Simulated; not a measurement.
# TiAu (Pm-3m): a soft mode frozen in, part 2 of 3

Wanted: the energy along a soft mode of TiAu (Pm-3m) and the structure at the end.

DFT PBEsol, scalar-relativistic, plane waves, PAW; PAW set soft_1.

So far, highest frequency on the path or at a solved wavevector (cm⁻¹): step 2 (response at finite wavevector) 224. Also lowest frequency on the path (cm⁻¹): step 2 -80.8.

### 4. The mode frozen in, largest atomic shift 0.22 Å

The atoms are moved along the unstable eigenvector, the largest shift by 0.22 Å, with the cell fixed.

input.yaml

```yaml
crystal:
  lattice:
    - [-3.2221917161, 0.0, 0.0]
    - [0.0, -3.2221917161, -3.2221917161]
    - [0.0, -3.2221917161, 3.2221917161]
  atoms:
    - { symbol: Ti, position: [0.5, 0.0295137802, 0.5295137802], spin: 0.53 }
    - { symbol: Ti, position: [0.5, 0.4704862198, -0.0295137802], spin: 0.53 }
    - { symbol: Au, position: [0.0, 0.5341382542, 0.4658617458] }
    - { symbol: Au, position: [0.0, 0.9658617458, 0.0341382542] }
kpoints:
  mp_grid: { grid: [14, 10, 10] }
hamiltonian:
  xc: pbesol
  pseudopotentials: { kind: paw, paw: { folder: soft_1 }, xc_functional: pbe }
scf:
  occupations: { method: gaussian, width: 0.15 }
output:
  forces: true
  stress: true
  eigenvalues: true
  populations: true
magnetization:
  spin_polarized: true
```

The run is started by

```bash
> dft run input.yaml --threads 4 --pin off --max-ram 10240MiB --backend cpu --events-out ev --progress --plain --runs-dir out
```

Numbers of over 12 decimals in the logs are rounded to 6 here.

The log of the run:

```text
[...]
Crystal: 4 atoms, lattice volume = 66.909 Å³
Basis set: ecut = 420 eV, 1275 PW (Γ), exchange–correlation on 48×64×64 points (8 copies of the dense FFT grid, shifted against one another)
Bands: 38, of which v1, the nominal top of the filled ones, is band 31 counted from 1 (30 counted from 0)
Symmetry: 8 space group operations
[...]
k-point 247 ↓: bands = [... 27 lower, 15.6996, 17.2857, 17.3948, 17.5411, 17.6417, 18.8283, 18.9009, 19.7664, ... 3 higher]
--- Löwdin populations: 4 sites ---
  site symbol       q [e]    m [muB]
     0     Ti     11.8630     0.7367
     1     Ti     11.8630     0.7367
     2     Au     18.7137     0.0197
     3     Au     18.7137     0.0197
  spilling = 0.013656 (of n_electrons = 62.000000)
[key lines of the parts left out:]
SCF converged after 12 iterations
Magnetization: 1.5649 μB (31.7824 up, 30.2176 down)
Free energy (F): -30967.034524 eV
Fermi energy:    17.710795 eV
P = ⅓ Tr σ = -0.8028 GPa (-8.028 kbar)
```

It took 41 s on 4 threads of Intel Xeon Platinum 8259CL at 2.50GHz (Skylake/Cascade Lake), shared host; peak memory 1.1 GiB; 2.4 min of CPU time.

This step gave:

* magnetization: 1.565 μB
* absolute magnetization: 1.573 μB
* site moments: 0.5903, 0.5903, 0.04180, 0.04180 μB
* pressure: -0.8028 GPa
* energy from the undistorted cell: -37.12 meV/atom

The energy, extrapolated to zero smearing, is -37.12 meV/atom against the undistorted cell.

The run ends at a pressure of -0.80 GPa, with forces up to 0.080 eV/Å.

### 5. Energy along the mode, all amplitudes (two of the runs are shown above)

An imaginary frequency means negative curvature, so the energy should fall and then rise again as anharmonic terms take over.

Numbers from this step:

| Quantity | Value |
| --- | --- |
| depth at the lowest point sampled | 37.12 meV/atom |
| largest atomic shift at that point | 0.22 Å |

Energy from the parent against largest atomic shift:

| largest atomic shift (Å) | energy from the parent (meV/atom) |
| --- | --- |
| 0.000 | 0 |
| 0.040 | -2.29 |
| 0.080 | -8.71 |
| 0.140 | -22.9 |
| 0.220 | -37.1 |
| 0.320 | -4.66 |
| 0.450 | 261 |

Displacement at unit largest shift by atom:

| atom | x (Å) | y (Å) | z (Å) | size |
| --- | --- | --- | --- | --- |
| Ti1 | 0.00 | -0.86 | 0.00 | 0.86 |
| Ti2 | 0.00 | 0.86 | 0.00 | 0.86 |
| Au3 | 0.00 | 0.00 | -1.00 | 1.00 |
| Au4 | 0.00 | 0.00 | 1.00 | 1.00 |

The lowest of the steps tried is at 0.22 Å, 37.1 meV/atom below the parent; the bottom of the well need not coincide with a step.

### 6. Relaxation from the frozen mode

Starting from the lowest point found, all atoms and the cell are let go, so that strain and other modes of the same symmetry can join in.

input.yaml, as its differences from that of step 4:

```diff
@@ -24 +24,6 @@
   spin_polarized: true
+relax:
+  adjacent_minimum: "off"
+  f_tol: 0.002
+  max_steps: 120
+  cell: { stress_tol: 0.03 }
```

The log of the run:

```text
[...]
Crystal: 4 atoms, lattice volume = 66.909 Å³
Basis set: ecut = 420 eV, 1275 PW (Γ), exchange–correlation on 48×64×64 points (8 copies of the dense FFT grid, shifted against one another)
Bands: 38, of which v1, the nominal top of the filled ones, is band 31 counted from 1 (30 counted from 0)
Symmetry: 8 space group operations
[...]
k-points: 248 of 1400
[...]
Starting moments: Σ|m| = 1.06 μB on 2 of 4 sites
[...]
SCF iter   1: F=—  HF=-30973.165000 eV  |F-HF|=—  |Δ(HF+E_count)|=         —  Δρ=1.32e-1 (↑1.30e-1 ↓1.32e-1)  dr2=8.11e1  dr2_m=1.14e-2  M=0.816 μB ∫|m|=0.901 μB  β_m=0.30  ethr=3.10e-3  ⟨swp⟩=3.6  Hψ=54885  notcnv=0
[...]
SCF iter  16: F=-30967.034524 eV  HF=-30967.034524 eV  |F-HF|=1.09e-11  |Δ(HF+E_count)|=  3.64e-12  Δρ=8.49e-9 (↑8.49e-9 ↓5.63e-9)  dr2=1.62e-13  dr2_m=2.26e-15  M=1.565 μB ∫|m|=1.572 μB  ethr=1.00e-12  ⟨swp⟩=1.0  Hψ=39680  notcnv=0
SCF 1 converged in 16 iterations: F = -30967.034524 eV  dr2 = 1.62e-13
[...]
relax step   1: F+E_penalty+E_count = -30967.03452440 eV  Δ(F+E_penalty+E_count) = +0.000e0 eV  max|allowed force component| = 8.029e-2 eV/Å  Δτ_max = 0.0000 Å  P = -0.803 GPa  Ω = 66.909 Å³  (16 SCF iters, dr2 threshold 1.00e-7 eV, accepted)
Crystal: 4 atoms, lattice volume = 65.752 Å³
Basis set: ecut = 420 eV, 1295 PW (Γ), exchange–correlation on 48×64×64 points (8 copies of the dense FFT grid, shifted against one another)
[...]
SCF iter  10: F=-30967.118505 eV  HF=-30967.118505 eV  |F-HF|=7.28e-12  |Δ(HF+E_count)|=  1.67e-10  Δρ=2.40e-7 (↑2.40e-7 ↓1.71e-7)  dr2=4.04e-11  dr2_m=1.38e-11  M=1.634 μB ∫|m|=1.646 μB  ethr=1.00e-12  ⟨swp⟩=1.0  Hψ=50027  notcnv=0
[...]
SCF 2 converged in 10 iterations: F = -30967.118505 eV  dr2 = 4.04e-11
[...]
relax step   2: F+E_penalty+E_count = -30967.11850501 eV  Δ(F+E_penalty+E_count) = -8.398e-2 eV  max|allowed force component| = 1.939e-1 eV/Å  Δτ_max = 0.0338 Å  P = +1.039 GPa  Ω = 65.752 Å³  energy of the carried Pulay correction = +3.063e-4 eV  (10 SCF iters, dr2 threshold 4.00e-7 eV, accepted)
Crystal: 4 atoms, lattice volume = 66.224 Å³
[...]
SCF iter   8: F=-30967.126488 eV  HF=-30967.126488 eV  |F-HF|=8.68e-8  |Δ(HF+E_count)|=   1.99e-7  Δρ=4.68e-6 (↑4.68e-6 ↓3.90e-6)  dr2=9.35e-8  dr2_m=6.50e-10  M=1.685 μB ∫|m|=1.698 μB  ethr=4.89e-11  ⟨swp⟩=1.9  Hψ=53959  notcnv=0
[...]
SCF 3 converged in 8 iterations: F = -30967.126488 eV  dr2 = 9.35e-8
relax step   3: F+E_penalty+E_count = -30967.12648779 eV  Δ(F+E_penalty+E_count) = -7.983e-3 eV  max|allowed force component| = 8.016e-2 eV/Å  Δτ_max = 0.0330 Å  P = -0.332 GPa  Ω = 66.224 Å³  energy of the carried Pulay correction = +1.806e-4 eV  (8 SCF iters, dr2 threshold 4.00e-7 eV, accepted)
[...]
relax step   4: F+E_penalty+E_count = -30967.13016873 eV  Δ(F+E_penalty+E_count) = -3.681e-3 eV  max|allowed force component| = 2.500e-2 eV/Å  Δτ_max = 0.0052 Å  P = -0.178 GPa  Ω = 66.131 Å³  energy of the carried Pulay correction = +2.054e-4 eV  (6 SCF iters, dr2 threshold 4.00e-7 eV, accepted)
[...]
relax step   5: F+E_penalty+E_count = -30967.13343236 eV  Δ(F+E_penalty+E_count) = -3.264e-3 eV  max|allowed force component| = 1.423e-2 eV/Å  Δτ_max = 0.0061 Å  P = +0.203 GPa  Ω = 65.847 Å³  energy of the carried Pulay correction = +2.810e-4 eV  (8 SCF iters, dr2 threshold 4.00e-7 eV, accepted)
[...]
relax step   6: F+E_penalty+E_count = -30967.13384600 eV  Δ(F+E_penalty+E_count) = -4.136e-4 eV  max|allowed force component| = 6.613e-3 eV/Å  Δτ_max = 0.0015 Å  P = -0.006 GPa  Ω = 65.883 Å³  energy of the carried Pulay correction = +2.714e-4 eV  (8 SCF iters, dr2 threshold 2.37e-7 eV, accepted)
[...]
relax step   7: F+E_penalty+E_count = -30967.13387353 eV  Δ(F+E_penalty+E_count) = -2.752e-5 eV  max|allowed force component| = 2.100e-4 eV/Å  Δτ_max = 0.0004 Å  P = -0.006 GPa  Ω = 65.870 Å³  energy of the carried Pulay correction = +2.748e-4 eV  (7 SCF iters, dr2 threshold 5.02e-9 eV, accepted)
Basis set: ecut = 420 eV, 1277 PW (Γ), exchange–correlation on 40×64×64 points (8 copies of the dense FFT grid, shifted against one another)
[...]
SCF iter  10: F=-30967.133696 eV  HF=-30967.133696 eV  |F-HF|=1.46e-11  |Δ(HF+E_count)|=  1.82e-11  Δρ=9.07e-9 (↑5.16e-9 ↓9.07e-9)  dr2=1.73e-13  dr2_m=4.16e-15  M=1.488 μB ∫|m|=1.499 μB  ethr=1.00e-12  ⟨swp⟩=3.0  Hψ=62540  notcnv=0
SCF 8 converged in 10 iterations: F = -30967.133696 eV  dr2 = 1.73e-13
relax step   8: F+E_penalty+E_count = -30967.13369553 eV  Δ(F+E_penalty+E_count) = +1.780e-4 eV  max|allowed force component| = 1.643e-4 eV/Å  Δτ_max = 0.0000 Å  P = -0.011 GPa  Ω = 65.870 Å³  stress off target by 2.33e-2 GPa  SCF on the basis re-selected at this cell (its energy is not comparable with the rows above)  (10 SCF iters)
basis re-selected at this cell: Δ(F+E_penalty+E_count) = +1.780e-4 eV, ΔP = -0.005 GPa vs the last step (what re-selecting the basis moved, of the pressure what is left beyond the Pulay correction that the steps carried, after the strain that the cell walked since its last selection, with what the two solves' SCF thresholds leave and, on support functions, any second-order correction that the steps lacked; it is no measure of the basis error at this ecutwfc). The dense FFT grid was sized anew with the basis: this SCF ran on 20×32×32 points, the steps before it on 24×32×32, so part of this shift can come from that change (see relax.cell in the input reference). [rest of the remark cut]
SCF converged after 10 iterations
Magnetization: 1.4880 μB (31.7440 up, 30.2560 down)
Absolute magnetization: 1.4988 μB (∫|ρ↑−ρ↓|, with the PAW one-centre terms)
[...]
Per-site moments (μB) at R_I (Å): [(0.567838, 1.127977), (0.567838, 1.127977), (0.034874, 1.153915), (0.034874, 1.153915)]
Free energy (F): -30967.133696 eV
[...]
Internal energy: -30967.084023 eV  (E = F + TS)
E sigma→0 (E₀):  -30967.108859 eV
Entropy (-TS):   -0.049673 eV (-12.418 meV/atom)
Fermi energy:    18.051476 eV
[...]
--- Forces (eV/Å), atoms counted from 1 ---
  atom   1  Ti     0.00000000    -0.00016434     0.00000000
  atom   2  Ti     0.00000000     0.00016434     0.00000000
  atom   3  Au     0.00000000     0.00000000    -0.00003354
  atom   4  Au     0.00000000     0.00000000     0.00003354
  max |Σ_I F_I| component: 6.78e-21 eV/Å
--- Stress (GPa, compression-positive) ---
       -0.023262       0.000000       0.000000
        0.000000      -0.003467       0.000000
        0.000000       0.000000      -0.006481
  P = ⅓ Tr σ = -0.0111 GPa (-0.111 kbar)
--- Band table (eV; the first three rows and the last of 496) ---
  k-point 0 ↑: bands = [... 27 lower, 15.2306, 16.9931, 17.1067, 17.6236, 17.8373, 17.8503, 19.4578, 19.7575, ... 3 higher]
  k-point 1 ↑: bands = [... 27 lower, 15.0861, 16.9367, 17.1569, 17.5676, 17.7608, 17.9470, 19.5444, 19.7229, ... 3 higher]
  k-point 2 ↑: bands = [... 27 lower, 14.6662, 16.7670, 17.3831, 17.4575, 17.7075, 18.0128, 19.6206, 19.7346, ... 3 higher]
  k-point 247 ↓: bands = [... 27 lower, 16.5406, 17.7744, 17.9080, 18.0214, 18.1819, 19.3430, 19.4963, 19.9796, ... 3 higher]
--- Relaxed structure (7 steps of the walk, 7 accepted, 1 SCFs on fresh bases) ---
  F+E_penalty+E_count = -30967.13369553 eV   max|allowed force component| = 1.643e-4 eV/Å   (the final SCF, on the basis selected at the relaxed cell)
  cell:  # Å, volume = 65.8701 Å³
    - [-2.979827, 0.0, 0.0]
    - [0.0, -3.267412, -3.382701]
    - [0.0, -3.267412, 3.382701]
  atoms:
    - { symbol: Ti, position: [0.5, 0.040776, 0.540776] }
    - { symbol: Ti, position: [0.5, 0.459224, -0.040776] }
    - { symbol: Au, position: [0, 0.541236, 0.458764] }
    - { symbol: Au, position: [0, 0.958764, 0.041236] }
--- Löwdin populations: 4 sites ---
  site symbol       q [e]    m [muB]
     0     Ti     11.8850     0.7105
     1     Ti     11.8850     0.7105
     2     Au     18.7037     0.0190
     3     Au     18.7037     0.0190
  spilling = 0.013267 (of n_electrons = 62.000000)
```

Run time: 4.8 min. Hardware: 4 threads; peak memory 1.1 GiB.

Relaxation path:

| step | energy less that of the first step (eV) | largest force component (eV/Å) | pressure (GPa) | volume (Å³) |
| --- | --- | --- | --- | --- |
| 1 | 0.0000 | 0.0803 | -0.80 | 66.91 |
| 2 | -0.0840 | 0.1939 | 1.04 | 65.75 |
| 3 | -0.0920 | 0.0802 | -0.33 | 66.22 |
| 4 | -0.0956 | 0.0250 | -0.18 | 66.13 |
| 5 | -0.0989 | 0.0142 | 0.20 | 65.85 |
| 6 | -0.0993 | 0.0066 | -0.01 | 65.88 |
| 7 | -0.0994 | 0.0002 | -0.01 | 65.87 |
| 8* | -0.0992 | 0.0002 | -0.01 | 65.87 |

Relaxation steps marked * repeat the geometry before them on a plane-wave basis chosen anew for their cell, so energy and pressure can jump there.

Forces are held to the 8 operations that the run works with; a distortion that breaks them can't arise in this run.

| conventional cell, symmetrised | before | after | change |
| --- | --- | --- | --- |
| a (Å) | 6.444 | 6.535 | +1.4 % |
| b (Å) | 6.444 | 6.765 | +5.0 % |
| c (Å) | 3.222 | 2.980 | -7.5 % |
| volume (Å³/atom) | 16.73 | 16.47 | -1.6 % |

The atoms that moved most (Å, as changes of fractional coordinates times the final cell):

| atom | dx | dy | dz | length |
| --- | --- | --- | --- | --- |
| Ti2 | 0.000 | 0.074 | 0.000 | 0.074 |
| Ti1 | 0.000 | -0.074 | 0.000 | 0.074 |
| Au3 | 0.000 | 0.000 | -0.048 | 0.048 |
| Au4 | 0.000 | 0.000 | 0.048 | 0.048 |

Numbers from this step:

```
magnetization          : 1.488 μB
absolute magnetization : 1.499 μB
site moments           : 0.5678, 0.5678, 0.03487, 0.03487 μB
pressure               : -0.01107 GPa
volume per atom        : 16.47 Å³
```

The distorted start has space group Cmmm; the relaxation ends in Cmmm.

### 7. The new phase in its own primitive cell

The relaxed structure is symmetrised, reduced to its primitive cell and relaxed tightly, as its phonons need.

input.yaml, the sections that differ from step 6:

```yaml
crystal:
  lattice:
    - [3.2674122196, -3.3827007822, 0.0]
    - [3.2674122196, 3.3827007822, 0.0]
    - [0.0, 0.0, 2.9798271386]
  atoms:
    - { symbol: Ti, position: [0.2907755851, 0.2907755851, 0.5], spin: 0.62 }
    - { symbol: Ti, position: [0.7092244149, 0.7092244149, 0.5], spin: 0.62 }
    - { symbol: Au, position: [0.2087642345, 0.7912357655, 0.0] }
    - { symbol: Au, position: [0.7912357655, 0.2087642345, 0.0] }
kpoints:
  mp_grid: { grid: [10, 10, 14] }
relax:
  adjacent_minimum: "off"
  f_tol: 0.001
  max_steps: 60
  cell: { stress_tol: 0.01 }
# hamiltonian, scf, output, magnetization: as in step 6
```

The log of the run:

```text
[...]
Crystal: 4 atoms, lattice volume = 65.870 Å³
Basis set: ecut = 420 eV, 1277 PW (Γ), exchange–correlation on 64×64×40 points (8 copies of the dense FFT grid, shifted against one another)
Bands: 38, of which v1, the nominal top of the filled ones, is band 31 counted from 1 (30 counted from 0)
Symmetry: 8 space group operations
[...]
- { symbol: Ti, position: [0.709185, 0.709185, 0.5] }
    - { symbol: Au, position: [0.208747, 0.791253, 0.0] }
    - { symbol: Au, position: [0.791253, 0.208747, 0.0] }
--- Löwdin populations: 4 sites ---
  site symbol       q [e]    m [muB]
     0     Ti     11.8854     0.7059
     1     Ti     11.8854     0.7059
     2     Au     18.7035     0.0188
     3     Au     18.7035     0.0188
  spilling = 0.013261 (of n_electrons = 62.000000)
[key lines of the parts left out:]
SCF converged after 6 iterations
Magnetization: 1.4779 μB (31.7389 up, 30.2611 down)
Free energy (F): -30967.133697 eV
Fermi energy:    18.055530 eV
P = ⅓ Tr σ = 0.0001 GPa (0.001 kbar)
```

Run time: 3.8 min. Hardware: 4 threads; peak memory 1.2 GiB; 14 min of CPU time.

Little changed from the start: no atom moved by 0.005 Å and no cell edge by 0.1 %.

Numbers from this step:

* magnetization: 1.478 μB
* absolute magnetization: 1.489 μB
* site moments: 0.5644, 0.5644, 0.03449, 0.03449 μB
* pressure: 1.01e-4 GPa
* volume per atom: 16.46 Å³

The largest force component left is 0.15 meV/Å and the pressure is 0.000 GPa, within the tolerances set. The cell now holds 16.46 Å³/atom.

(Continued in part 3 of 3.)

[Logs are printed without paths, hosts, clocks, repeated set-up lines and the standing remarks that a program may print on its own settings, such as how far it seeks lower states.]

[Hosts, paths, dates, database ids (printed as entryN), source tags and the programs' standing remarks are cut or masked in the printed files.]
